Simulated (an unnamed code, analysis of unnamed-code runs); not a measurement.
**Does Sb_Cd go to the (011) surface of CdP2?**

Question: does neutral Sb_Cd prefer the (011) surface of CdP2 or the inside, and by how much? The same defect is put at one site in each of several layers from the top towards the middle of one slab. Model: a cell of 48 host atoms with 1 Cd taken out and 1 Sb put in.

Calculated with the unnamed code; plane-wave PAW DFT, PBEsol; a slab with vacuum, neutral defects.

## 1. Set-up

The cell holds 48 atoms: 15 Cd, 32 P and 1 Sb. Cell: a = 10.395 Å, b = 11.328 Å, c = 22.000 Å, α = 90.0°, β = 90.0°, γ = 90.0°. It derives from CdP2 (space group Pna2_1), repeated 2×1×1. Vacuum lies along c. Nearest the centre at fractional (0.643, 0.089, 0.647): Sb29 at 0.00 Å, P45 at 2.48 Å, P41 at 2.50 Å, P42 at 2.59 Å, P17 at 2.91 Å, P47 at 3.30 Å, Cd30 at 3.55 Å, P39 at 3.68 Å.

Coordinates:

```xyz
48
Lattice="10.3950 0.0000 0.0000 0.0000 11.3278 0.0000 0.0000 0.0000 22.0000" Properties=species:S:1:pos:R:3
Cd    0.9244    9.8442    9.5866
Cd    4.3182    0.6284    7.7574
Cd    1.4899    3.7748    8.7689
Cd    4.1242    7.1383    8.3857
Cd    1.6972    1.0636   14.2204
Cd    3.5159    3.3098   12.0033
Cd    1.5663    5.8752   13.5644
Cd    3.5569    9.4381   13.1916
P     2.8462    0.2785    9.8569
P     0.1799    9.9847    7.1164
P     3.6667    4.4150    7.7308
P     0.5325    5.8647    9.9318
P     2.0188    7.5166   10.0146
P     4.8189    2.9375    6.7749
P     1.7988    2.0307   10.5881
P     5.1798    9.4920    7.6174
P     4.5964    2.9091   14.9542
P     0.2801    1.3946   12.0837
P     3.0281    7.2464   11.9233
P     1.1126    8.6000   14.2843
P     2.1789   10.1076   15.2886
P     4.5514    5.6498   11.7795
P     2.5684    3.5300   14.4556
P     4.3600   11.0026   11.3623
Cd    6.1815    9.7070   10.0487
Cd    9.1998    0.6557    7.7449
Cd    6.1847    3.6141    8.8792
Cd    8.9571    6.6354    8.5156
Sb    6.6832    1.0113   14.2360
Cd    8.7769    3.1839   12.3682
Cd    6.3058    6.3506   13.5591
Cd    9.3636    9.2143   13.1221
P     7.9853    0.2479   10.0000
P     7.2043   10.0587    7.0476
P     8.2510    4.4001    7.6076
P     5.7247    5.9188    9.9849
P     7.3171    7.3988   10.3472
P     9.7795    3.0699    7.5449
P     7.0261    2.0632   10.7232
P     8.8246    8.7575    7.2045
P     7.9976    3.0494   14.8422
P     5.3572    1.4740   12.0629
P     8.3873    7.0067   12.2126
P     5.7075    8.6602   14.2977
P     7.2803    9.9373   14.4040
P     9.9613    5.4789   11.8846
P     6.2089    4.2226   14.8250
P     9.6679   10.9600   11.3088
```

The cell's shortest repeat is 10.4 Å.

## 2. The clean slab

The slab is cut stoichiometric, symmetric and without a dipole, at the in-plane lattice of the database's bulk structure, and all its atoms relax. Miller indices refer to pymatgen's conventional standard cell, whose axes can be ordered otherwise than in the space-group symbol.

Contents of slab/input.yaml:

```yaml
crystal:
  lattice:
    - [5.197511, 0.0, 0.0]
    - [0.0, 11.327761, 0.0]
    - [0.0, 0.0, 22.0]
  atoms:
    - { symbol: Cd, position: [0.2477379, 0.8648458, 0.4464918] }
    - { symbol: Cd, position: [0.7477379, 0.0544027, 0.3368844] }
    - { symbol: Cd, position: [0.2477379, 0.3188505, 0.403136] }
    - { symbol: Cd, position: [0.7477379, 0.600398, 0.3802401] }
    - { symbol: Cd, position: [0.2477379, 0.0946579, 0.6631156] }
    - { symbol: Cd, position: [0.7477379, 0.2842148, 0.5535082] }
    - { symbol: Cd, position: [0.2477379, 0.5486626, 0.6197599] }
    - { symbol: Cd, position: [0.7477379, 0.8302101, 0.596864] }
    - { symbol: P, position: [0.5981211, 0.0276927, 0.4497509] }
    - { symbol: P, position: [0.0981211, 0.8915557, 0.3336252] }
    - { symbol: P, position: [0.5981211, 0.4015231, 0.3308218] }
    - { symbol: P, position: [0.0981211, 0.5177254, 0.4525544] }
    - { symbol: P, position: [0.401442, 0.652676, 0.4613275] }
    - { symbol: P, position: [0.901442, 0.2665725, 0.3220487] }
    - { symbol: P, position: [0.401442, 0.1799553, 0.4870413] }
    - { symbol: P, position: [0.901442, 0.7392932, 0.2963349] }
    - { symbol: P, position: [0.5981211, 0.2575049, 0.6663748] }
    - { symbol: P, position: [0.0981211, 0.1213679, 0.5502491] }
    - { symbol: P, position: [0.5981211, 0.6313352, 0.5474456] }
    - { symbol: P, position: [0.0981211, 0.7475375, 0.6691782] }
    - { symbol: P, position: [0.401442, 0.8824881, 0.6779513] }
    - { symbol: P, position: [0.901442, 0.4963846, 0.5386725] }
    - { symbol: P, position: [0.401442, 0.4097674, 0.7036651] }
    - { symbol: P, position: [0.901442, 0.9691053, 0.5129587] }
basis:
  ecutwfc: 420
  xc_grid: 2
hamiltonian:
  xc: pbesol
  pseudopotentials: { kind: paw, paw: { folder: soft_1 }, xc_functional: pbe }
kpoints:
  mp_grid: { grid: [2, 1, 1] }
scf:
  occupations: { method: fermi_dirac, width: 0.01 }
  max_iter: 80
relax:
  f_tol: 0.01
  max_steps: 100
  random_displacement: { amplitude: 0.03, seed: 5285 }
output:
  forces: true
  eigenvalues: true
```

Command:

```
> dft run input.yaml --threads 32 --pin off --max-ram 84787MiB --backend cuda --events-out ev --progress --plain --runs-dir out --max-vram 78GiB
```

Numbers of over 12 decimals in the logs are rounded to 6 here.

The log of the run:

```text
[... repeated set-up lines and file paths are left out, and long positions are rounded to six places ...]
[...]
Engine: dft, aarch64-unknown-linux-gnu
[...]
Pseudopotential: Cd, paw, valence charge 20, recommended cutoff 420 eV (normal), soft_1/Cd.paw
Pseudopotential: P, paw, valence charge 5, recommended cutoff 420 eV (normal), soft_1/P.paw
Functional definition: PBEsol
[...]
Crystal: 24 atoms, lattice volume = 1295.276 Å³
Basis set: ecut = 420 eV, 25341 PW (Γ), exchange–correlation on 72×160×300 points (8 copies of the dense FFT grid, shifted against one another)
Bands: 144, of which v1, the nominal top of the filled ones, is band 120 counted from 1 (119 counted from 0)
[...]
k-points: 2
[...]
relax step   1: F+E_penalty+E_count = -77306.41278233 eV  Δ(F+E_penalty+E_count) = +0.000e0 eV  max|allowed force component| = 1.401e0 eV/Å  Δτ_max = 0.0000 Å  (14 SCF iters, dr2 threshold 2.50e-6 eV, [...]
[...]
relax step   9: F+E_penalty+E_count = -77308.87025912 eV  Δ(F+E_penalty+E_count) = -7.041e-2 eV  max|allowed force component| = 2.992e-1 eV/Å  Δτ_max = 0.1382 Å  (6 SCF iters, dr2 threshold 1.00e-4 eV [...]
[...]
relax step  13: F+E_penalty+E_count = -77308.91734659 eV  Δ(F+E_penalty+E_count) = -4.040e-4 eV  max|allowed force component| = 9.314e-3 eV/Å  Δτ_max = 0.0124 Å  (7 SCF iters, accepted)
[...]
--- Relaxed structure (13 steps of the walk, 13 accepted, 0 SCFs on fresh bases) ---
[...]
```

Run time: 8.7 s. Hardware: 1 × NVIDIA GB200 with 32 threads of Arm Neoverse V2, shared host; peak memory 1.3 GiB.

Step by step:

| step | energy less that of the first step (eV) | largest force component (eV/Å) |
| --- | --- | --- |
| 1 | 0.0000 | 1.4007 |
| 2 | -0.7071 | 0.6522 |
| 3 | -1.0485 | 0.5698 |
| 4 | -1.3823 | 0.4372 |
| 5 | -1.7187 | 0.5603 |
| 6 | -2.0575 | 0.4222 |
| 7 | -2.2709 | 0.3520 |
| 8 | -2.3871 | 0.4773 |
| 9 | -2.4575 | 0.2992 |
| 10 | -2.4916 | 0.1225 |
| 11 | -2.5021 | 0.0626 |
| 12 | -2.5042 | 0.0166 |
| 13 | -2.5046 | 0.0093 |

The atoms that moved most (Å, from the sites as typed, ahead of the random displacement):

| atom | dx | dy | dz | length |
| --- | --- | --- | --- | --- |
| P16 | -0.938 | 0.702 | 0.522 | 1.282 |
| P23 | -0.938 | -0.700 | -0.521 | 1.281 |
| P20 | 0.484 | 0.227 | -0.699 | 0.880 |
| P11 | 0.483 | -0.226 | 0.699 | 0.879 |
| Cd5 | 0.492 | -0.318 | -0.391 | 0.705 |
| Cd2 | 0.491 | 0.319 | 0.391 | 0.704 |
| P21 | 0.234 | -0.183 | 0.268 | 0.400 |
| P14 | 0.233 | 0.184 | -0.267 | 0.399 |

Final coordinates:

```
Cd P
1.0
     5.19751    0.00000    0.00000
     0.00000   11.32776    0.00000
     0.00000    0.00000   22.00000
Cd P
8 16
Direct
  0.23999 0.86499 0.44676
  0.84220 0.08259 0.35467
  0.24313 0.32813 0.40190
  0.74954 0.60939 0.38044
  0.34233 0.06660 0.64534
  0.74008 0.28410 0.55331
  0.24949 0.53983 0.61951
  0.74313 0.82097 0.59815
  0.57579 0.03349 0.44842
  0.07252 0.88047 0.33566
  0.69098 0.38163 0.36261
  0.11122 0.52879 0.44891
  0.41987 0.65849 0.46527
  0.94629 0.28284 0.30992
  0.37601 0.18488 0.48900
  0.72093 0.80128 0.32006
  0.57246 0.26875 0.66442
  0.07580 0.11558 0.55159
  0.61127 0.62035 0.55104
  0.19116 0.76762 0.63742
  0.44637 0.86638 0.69013
  0.91984 0.49062 0.53468
  0.22090 0.34805 0.68000
  0.87594 0.96420 0.51104
```

With the common shift taken out, atoms move by up to 1.28 Å from the bulk-cut sites, and by up to 0.70 Å along the normal.

On a dense mesh the slab's energy differs by 26 meV an atom, so the supercells take one more k-point along each vector.

## 3. Does the supercell reconstruct?

The clean supercell is relaxed from displaced atoms, since a reconstruction that only the larger cell allows would otherwise be counted to the defect.

Contents of pristine.relax/input.yaml:

```yaml
crystal:
  lattice:
    - [10.395022, 0.0, 0.0]
    - [0.0, 11.327761, 0.0]
    - [0.0, 0.0, 22.0]
  atoms:
    - { symbol: Cd, position: [0.11999298, 0.86498865, 0.44675987] }
    - { symbol: Cd, position: [0.42110087, 0.08259208, 0.35467273] }
    - { symbol: Cd, position: [0.12156596, 0.32812671, 0.40190353] }
    - { symbol: Cd, position: [0.37477238, 0.60938512, 0.38043651] }
[... 38 atom lines left out ...]
    - { symbol: P, position: [0.80563718, 0.62035046, 0.5510415] }
    - { symbol: P, position: [0.59557952, 0.76761767, 0.63742254] }
    - { symbol: P, position: [0.72318514, 0.86638497, 0.69013369] }
    - { symbol: P, position: [0.95991996, 0.49061716, 0.53467569] }
    - { symbol: P, position: [0.61044796, 0.34805438, 0.67999999] }
    - { symbol: P, position: [0.9379723, 0.96419526, 0.51104431] }
basis:
  ecutwfc: 420
  xc_grid: 2
hamiltonian:
  xc: pbesol
  pseudopotentials: { kind: paw, paw: { folder: soft_1 }, xc_functional: pbe }
kpoints:
  mp_grid: { grid: [2, 2, 1] }
scf:
  occupations: { method: fermi_dirac, width: 0.01 }
  max_iter: 80
output:
  forces: true
relax:
  f_tol: 0.015
  max_steps: 80
  random_displacement: { amplitude: 0.05, seed: 5294 }
```

The log of the run:

```text
[...]
Crystal: 48 atoms, lattice volume = 2590.551 Å³
Basis set: ecut = 420 eV, 50643 PW (Γ), exchange–correlation on 144×160×300 points (8 copies of the dense FFT grid, shifted against one another)
Bands: 288, of which v1, the nominal top of the filled ones, is band 240 counted from 1 (239 counted from 0)
[...]
k-points: 4
[...]
SCF 1 converged in 13 iterations: F = -154616.022622 eV  dr2 = 1.97e-6
[...]
relax step   1: F+E_penalty+E_count = -154616.02262215 eV  Δ(F+E_penalty+E_count) = +0.000e0 eV  max|allowed force component| = 1.051e0 eV/Å  Δτ_max = 0.0000 Å  (13 SCF iters, dr2 threshold 5.63e-6 eV [...]
[...]
SCF 2 converged in 6 iterations: F = -154616.681943 eV  dr2 = 1.57e-5
[...]
relax step   4: F+E_penalty+E_count = -154616.92362880 eV  Δ(F+E_penalty+E_count) = -5.984e-2 eV  max|allowed force component| = 1.218e-1 eV/Å  Δτ_max = 0.1443 Å  (6 SCF iters, dr2 threshold 1.28e-5 e [...]
[...]
SCF 9 converged in 8 iterations: F = -154617.682086 eV  dr2 = 1.89e-5
[...]
SCF 19 converged in 10 iterations: F = -154619.580122 eV  dr2 = 8.48e-8
[...]
SCF 23 converged in 8 iterations: F = -154619.586848 eV  dr2 = 8.28e-8
[...]
--- Relaxed structure (23 steps of the walk, 20 accepted, 0 SCFs on fresh bases) ---
[...]
```

Elapsed: 24 s, on 1 × NVIDIA GB200 with 32 threads; peak memory 1.7 GiB.

Atoms end at most 1.67 Å from the small cell's positions: the larger cell lets the slab distort, and the defects are built on the new structure.

## 4. The defect, layer by layer

Each layer's defect is relaxed from random displacements. Layer 1 is shown in full.

Contents of layer1_M1.relax/input.yaml:

```yaml
crystal:
  lattice:
    - [10.395022, 0.0, 0.0]
    - [0.0, 11.327761, 0.0]
    - [0.0, 0.0, 22.0]
  atoms:
    - { symbol: Cd, position: [0.08892313, 0.86902976, 0.43575242] }
    - { symbol: Cd, position: [0.41540935, 0.05547695, 0.35261026] }
    - { symbol: Cd, position: [0.14333129, 0.33323145, 0.39858748] }
    - { symbol: Cd, position: [0.39675078, 0.63016029, 0.38116609] }
    - { symbol: Cd, position: [0.16327243, 0.09388952, 0.64638353] }
    - { symbol: Cd, position: [0.33822679, 0.29218262, 0.54560622] }
    - { symbol: Cd, position: [0.15068063, 0.51865848, 0.61656157] }
    - { symbol: Cd, position: [0.34217726, 0.83318449, 0.59961755] }
    - { symbol: P, position: [0.27380558, 0.02458757, 0.44804122] }
    - { symbol: P, position: [0.01730801, 0.88143407, 0.32347234] }
    - { symbol: P, position: [0.3527348, 0.38975201, 0.35140055] }
    - { symbol: P, position: [0.05122264, 0.5177304, 0.4514441] }
    - { symbol: P, position: [0.19421187, 0.66355239, 0.45520808] }
    - { symbol: P, position: [0.46358118, 0.25931951, 0.30794917] }
    - { symbol: P, position: [0.17304803, 0.17927124, 0.48127792] }
    - { symbol: P, position: [0.49829634, 0.83794541, 0.34624435] }
    - { symbol: P, position: [0.44217636, 0.25681274, 0.67973706] }
    - { symbol: P, position: [0.02694978, 0.12311115, 0.54926084] }
    - { symbol: P, position: [0.29129968, 0.6397067, 0.54196944] }
    - { symbol: P, position: [0.10702751, 0.75920067, 0.64928556] }
    - { symbol: P, position: [0.20961175, 0.89228944, 0.6949381] }
    - { symbol: P, position: [0.43784091, 0.49875805, 0.53543207] }
    - { symbol: P, position: [0.24707947, 0.31162205, 0.65707359] }
    - { symbol: P, position: [0.41942974, 0.97129413, 0.51646634] }
    - { symbol: Cd, position: [0.5946559, 0.85692035, 0.4567607] }
    - { symbol: Cd, position: [0.88502036, 0.05788423, 0.35204115] }
    - { symbol: Cd, position: [0.59497026, 0.31904375, 0.40359872] }
    - { symbol: Cd, position: [0.86167529, 0.58576685, 0.38707314] }
    - { symbol: Sb, position: [0.64291954, 0.08927773, 0.64708913] }
    - { symbol: Cd, position: [0.84434085, 0.28107351, 0.56219228] }
    - { symbol: Cd, position: [0.60662082, 0.56061933, 0.61632493] }
    - { symbol: Cd, position: [0.90077821, 0.81342645, 0.59645846] }
    - { symbol: P, position: [0.76818079, 0.02188165, 0.45454668] }
    - { symbol: P, position: [0.6930533, 0.88796704, 0.32034444] }
    - { symbol: P, position: [0.79374984, 0.38843127, 0.34580198] }
    - { symbol: P, position: [0.55071223, 0.52250307, 0.4538594] }
    - { symbol: P, position: [0.70390883, 0.65316067, 0.47032689] }
    - { symbol: P, position: [0.94078683, 0.27100811, 0.34294927] }
    - { symbol: P, position: [0.67590918, 0.18213613, 0.48741665] }
    - { symbol: P, position: [0.84892786, 0.77310179, 0.3274756] }
    - { symbol: P, position: [0.76936767, 0.26919431, 0.67464524] }
    - { symbol: P, position: [0.51536557, 0.13012418, 0.54831401] }
    - { symbol: P, position: [0.80685438, 0.61853814, 0.55511605] }
    - { symbol: P, position: [0.54906125, 0.76450936, 0.64989653] }
    - { symbol: P, position: [0.70036156, 0.87725448, 0.65472782] }
    - { symbol: P, position: [0.95827296, 0.48367073, 0.54020729] }
    - { symbol: P, position: [0.5972943, 0.37276473, 0.67386501] }
    - { symbol: P, position: [0.93005203, 0.96753849, 0.51403792] }
basis:
  ecutwfc: 420
  xc_grid: 2
hamiltonian:
  xc: pbesol
  pseudopotentials: { kind: paw, paw: { folder: soft_1 }, xc_functional: pbe }
kpoints:
  mp_grid: { grid: [2, 2, 1] }
magnetization:
  spin_polarized: true
  initial_magnetization: 1
  spin_locking: { lock_magnetization: hard }
scf:
  occupations: { method: fermi_dirac, width: 0.01 }
  max_iter: 100
output:
  forces: true
relax:
  f_tol: 0.03
  max_steps: 90
  random_displacement: { amplitude: 0.05, seed: 5286 }
```

The log of the run:

```text
[...]
Crystal: 48 atoms, lattice volume = 2590.551 Å³
Basis set: ecut = 420 eV, 50643 PW (Γ), exchange–correlation on 144×160×300 points (8 copies of the dense FFT grid, shifted against one another)
Bands: 286, of which v1, the nominal top of the filled ones, is band 238 counted from 1 (237 counted from 0)
[...]
k-points: 4
[...]
spin=Collinear: Resta preconditioning applied to the charge; magnetization (m = ρ↑ − ρ↓) channel mixes plain (no charge-response kernel on spin).
SCF iter   2: F=—  HF=-152844.933723 eV  |F-HF|=—  |Δ(HF+E_count)|=    6.79e0  Δρ=8.18e-3 (↑8.18e-3 ↓8.18e-3)  dr2=1.02e1  dr2_m=1.13e-2  M=1.000 μB ∫|m|=1.009 μB  β_m=0.46  ethr=3.10e-3  ⟨swp⟩=3.5  H [...]
[...]
SCF iter  16: F=-152841.902720 eV  HF=-152841.902721 eV  |F-HF|=1.32e-6  |Δ(HF+E_count)|=   5.49e-7  Δρ=1.90e-6 (↑1.90e-6 ↓1.55e-6)  dr2=1.56e-6  dr2_m=2.22e-8  M=1.000 μB ∫|m|=1.218 μB  ethr=1.93e-10 [...]
SCF 1 converged in 16 iterations: F = -152841.902720 eV  dr2 = 1.56e-6
[...]
relax step   1: F+E_penalty+E_count = -152841.90272009 eV  Δ(F+E_penalty+E_count) = +0.000e0 eV  max|allowed force component| = 1.420e0 eV/Å  Δτ_max = 0.0000 Å  (16 SCF iters, dr2 threshold 2.25e-5 eV [...]
[...]
SCF 7 converged in 8 iterations: F = -152843.485887 eV  dr2 = 9.56e-7
[...]
SCF 9 converged in 12 iterations: F = -152843.492215 eV  dr2 = 1.55e-9
[...]
SCF converged after 12 iterations
[...]
--- Relaxed structure (9 steps of the walk, 9 accepted, 0 SCFs on fresh bases) ---
[...]
```

Wall time 20 s (1 × NVIDIA GB200 with 32 threads); peak memory 2 GiB.

Step by step:

| step | energy less that of the first step (eV) | largest force component (eV/Å) |
| --- | --- | --- |
| 1 | 0.0000 | 1.4204 |
| 2 | -0.8560 | 0.7609 |
| 3 | -1.2295 | 0.4525 |
| 4 | -1.4479 | 0.3080 |
| 5 | -1.5356 | 0.2197 |
| 6 | -1.5564 | 0.2729 |
| 7 | -1.5832 | 0.0586 |
| 8 | -1.5874 | 0.0460 |
| 9 | -1.5895 | 0.0208 |

The atoms that moved most (Å, from the sites as typed, ahead of the random displacement, the mean shift of all atoms taken out):

| atom | dx | dy | dz | length |
| --- | --- | --- | --- | --- |
| Sb29 | -0.667 | -0.228 | 0.188 | 0.729 |
| P17 | -0.228 | 0.261 | 0.430 | 0.552 |
| P41 | -0.284 | -0.366 | -0.133 | 0.482 |
| P44 | 0.012 | -0.061 | 0.378 | 0.383 |
| P47 | -0.135 | -0.156 | -0.301 | 0.365 |
| Cd8 | 0.173 | -0.047 | 0.094 | 0.202 |
| Cd7 | -0.024 | 0.165 | 0.027 | 0.169 |
| P23 | -0.073 | 0.128 | -0.070 | 0.163 |

Neighbours of Sb29 at the end:

| atom | distance (Å) |
| --- | --- |
| P45 | 2.554 |
| P41 | 2.564 |
| P42 | 2.601 |
| P17 | 3.055 |
| P47 | 3.285 |
| P44 | 3.534 |
| P24 | 3.640 |
| Cd8 | 3.732 |

(Continued in part 2 of 2.)

[Logs are printed without paths, hosts, clocks, repeated set-up lines and the standing remarks that a program may print on its own settings, such as how far it seeks lower states.]

[Hosts, paths, dates, database ids (printed as entryN), source tags and the programs' standing remarks are cut or masked in the printed files.]

[Maps of the electrostatic potential energy from the unnamed code leave out the sawtooth potential of an applied field or a dipole correction, so their vacuum need not be flat.]
